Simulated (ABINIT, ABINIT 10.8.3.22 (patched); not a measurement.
# A GW run on KMgF3 (Pm-3m) in ABINIT, with inputs changed

Aim: change inputs of a GW run on KMgF3 (Pm-3m) and see what moves.

Method: PBE and many-body steps on it, plane waves, in ABINIT 10.8.3.22 (patched build).

This is a report of a sequence of runs, with most program output left out.

## 1. Starting point

Symmetry: Pm-3m, No. 221, cubic system. Conventional cell: a = 3.986 Å, b = 3.986 Å, c = 3.986 Å, α = 90.00°, β = 90.00°, γ = 90.00°. Nearest to K lie 12 F at 2.82 Å. Nearest to Mg lie 6 F at 1.99 Å. Nearest to F lie 2 Mg at 1.99 Å and 4 K at 2.82 Å. Farther neighbours and most contacts between anions are not listed.

The cell and positions come from the Crystallography Open Database and are kept as given unless a step says otherwise.

## 2. Screening, 2×2×2 mesh, 67 bands, screening to 122.5 eV

This step: ABINIT 10.8.3.22 (patched build); RPA screening on PBE, plane waves, norm-conserving pseudopotentials.

The RPA dielectric matrix is built and inverted for each q.

run.abi reads:

```
acell 3*1.0 Angstrom
rprim 
  3.985900000000 0.000000000000 0.000000000000
  0.000000000000 3.985900000000 0.000000000000
  0.000000000000 0.000000000000 3.985900000000
ntypat 3
znucl 19 12 9
natom 5
typat 1 2 3 3 3
xred 
  0.500000000000 0.500000000000 0.500000000000
  0.000000000000 0.000000000000 0.000000000000
  0.500000000000 0.000000000000 0.000000000000
  0.000000000000 0.500000000000 0.000000000000
  0.000000000000 0.000000000000 0.500000000000
pp_dirpath "pseudos"
pseudos "K.upf, Mg.upf, F.upf"
ecut 38
ngkpt 2 2 2
nshiftk 1
shiftk 0 0 0
kptopt 1
chksymbreak 0
istwfk *1
occopt 1
irdwfk 1
optdriver 3
nband 67
ecuteps 4.5
inclvkb 2
awtr 1
symchi 1
indata_prefix "in"
outdata_prefix "out"
tmpdata_prefix "tmp"
```

Command:

```bash
$ abinit run.abi > log
```

It took 17 s on 1 MPI rank of Arm Neoverse V1, shared host; peak memory 0.22 GiB.

Numbers from this step:

* ε∞ with local fields, on this mesh, along the program's q direction: 2.022
* the same without local fields: 2.161
* plasma frequency: 29.51 eV
* plane waves in the screening matrix: 179

Local fields lower ε∞ by 6 %. On a Γ-centred mesh this coarse the value itself is usually too large, while a short band sum pulls it down.

## 3. Base

The self-energy is evaluated for the states that the input lists, and the levels follow from it, in one-shot runs by the linearised quasiparticle equation.

This step: G0W0 on PBE, plane waves, norm-conserving pseudopotentials.

Edit run.abi of step 2 so:

```diff
@@ -26,8 +26,17 @@
 irdwfk 1
-optdriver 3
+optdriver 4
 nband 67
+gwcalctyp 0
+ecutsigx 38
+symsigma 1
+nkptgw 2
+kptgw 
+  0.5000000000 0.5000000000 0.5000000000
+  0.0000000000 0.0000000000 0.0000000000
+bdgw 
+  18 23
+  18 23
 ecuteps 4.5
-inclvkb 2
-awtr 1
-symchi 1
+irdscr 1
+ppmodel 1
 indata_prefix "in"
```

Command:

```bash
$ abinit run.abi > log
```

It took 9.3 s on 1 MPI rank; peak memory 0.25 GiB.

Numbers from this step:

```
G0W0 gap on the points computed              : 11.10 eV
starting gap on the mesh                     : 7.354 eV
k of the valence top                         : 0.5, 0.5, 0.5
k of the conduction bottom                   : 0, 0, 0
Z at the valence top                         : 0.83
Z at the conduction bottom                   : 0.898
least direct G0W0 gap on the computed points : 11.46 eV
```

The gap on the mesh goes from 7.35 eV to 11.10 eV, a correction of +3.74 eV.

## 4. Coulomb singularity

Edit run.abi of step 3 so:

```diff
@@ -41,2 +41,3 @@
 ppmodel 1
+gw_icutcoul 3
 indata_prefix "in"
```

Command:

```bash
$ abinit run.abi > log
```

Wall time 9.2 s (1 MPI rank); peak memory 0.25 GiB.

Numbers from this step:

- G0W0 gap on the points computed: 10.98 eV
- starting gap on the mesh: 7.354 eV
- k of the valence top: 0.5, 0.5, 0.5
- k of the conduction bottom: 0, 0, 0
- Z at the valence top: 0.832
- Z at the conduction bottom: 0.901
- least direct G0W0 gap on the computed points: 11.34 eV

Against G0W0 in ABINIT (2×2×2 mesh, 67 bands, screening to 122.5 eV, Godby-Needs plasmon pole), the gap moves by −0.120 eV.

## 5. The runs together

Times are wall times on 1 MPI rank of Arm Neoverse V1, shared host, good to a factor of about two. A run's time includes the screening step that it read.

```tsv
run	mesh	bands	screening cutoff (eV)	DFT gap (eV)	gap on the mesh (eV)	direct (eV)	ε∞ used	time
base	2×2×2	67	122.5	7.354	11.098	11.457	2.02	27 s
Coulomb singularity	2×2×2	67	122.5	7.354	10.978	11.336	2.02	27 s
```

## 6. Summary of results

| Quantity | Value |
| --- | --- |
| base | 11.098 eV |
| Coulomb singularity | 10.978 eV |
| known limits | not at the basis limit; coarse k mesh |

**Reading.** Coulomb singularity: −0.120 eV against base (keys changed: gw_icutcoul). Bands and cutoff are finite, so the gap is not at the basis limit. The miss can reach some tenths of an eV and take either sign; the mesh is an error of its own. In the G0W0 runs levels were corrected at 2 k points alone, so a gap called «on the mesh» is the least over those, and an edge elsewhere would be missed. The 2×2×2 mesh is coarse for this cell, which bears on the long-range parts of exchange and screening. This is the ideal cubic cell; many perovskites, halides above all, are cubic only on average, and local tilts or off-centring can widen the gap.

[Paths, hosts, dates, memory and timing lines, banners, echoed tables and standing remarks are left out of the program output.]

[Logs are printed without paths, hosts, clocks, repeated set-up lines and the standing remarks that a program may print on its own settings, such as how far it seeks lower states.]

[Runs of the session that timed out or met a known fault of the program may be left out.]

[Hosts, paths, dates, database ids (printed as entryN), source tags and the programs' standing remarks are cut or masked in the printed files.]

[G0W0 gaps are taken among the corrected bands and points alone; a level outside them can change the order at an edge.]

[Where the unnamed code stands beside ABINIT at settings called matched, ABINIT's density can come from a denser mesh and the files from another edition; pairs whose starting gaps differed by over 0.03 eV were left out, so agreement reads better than it is.]
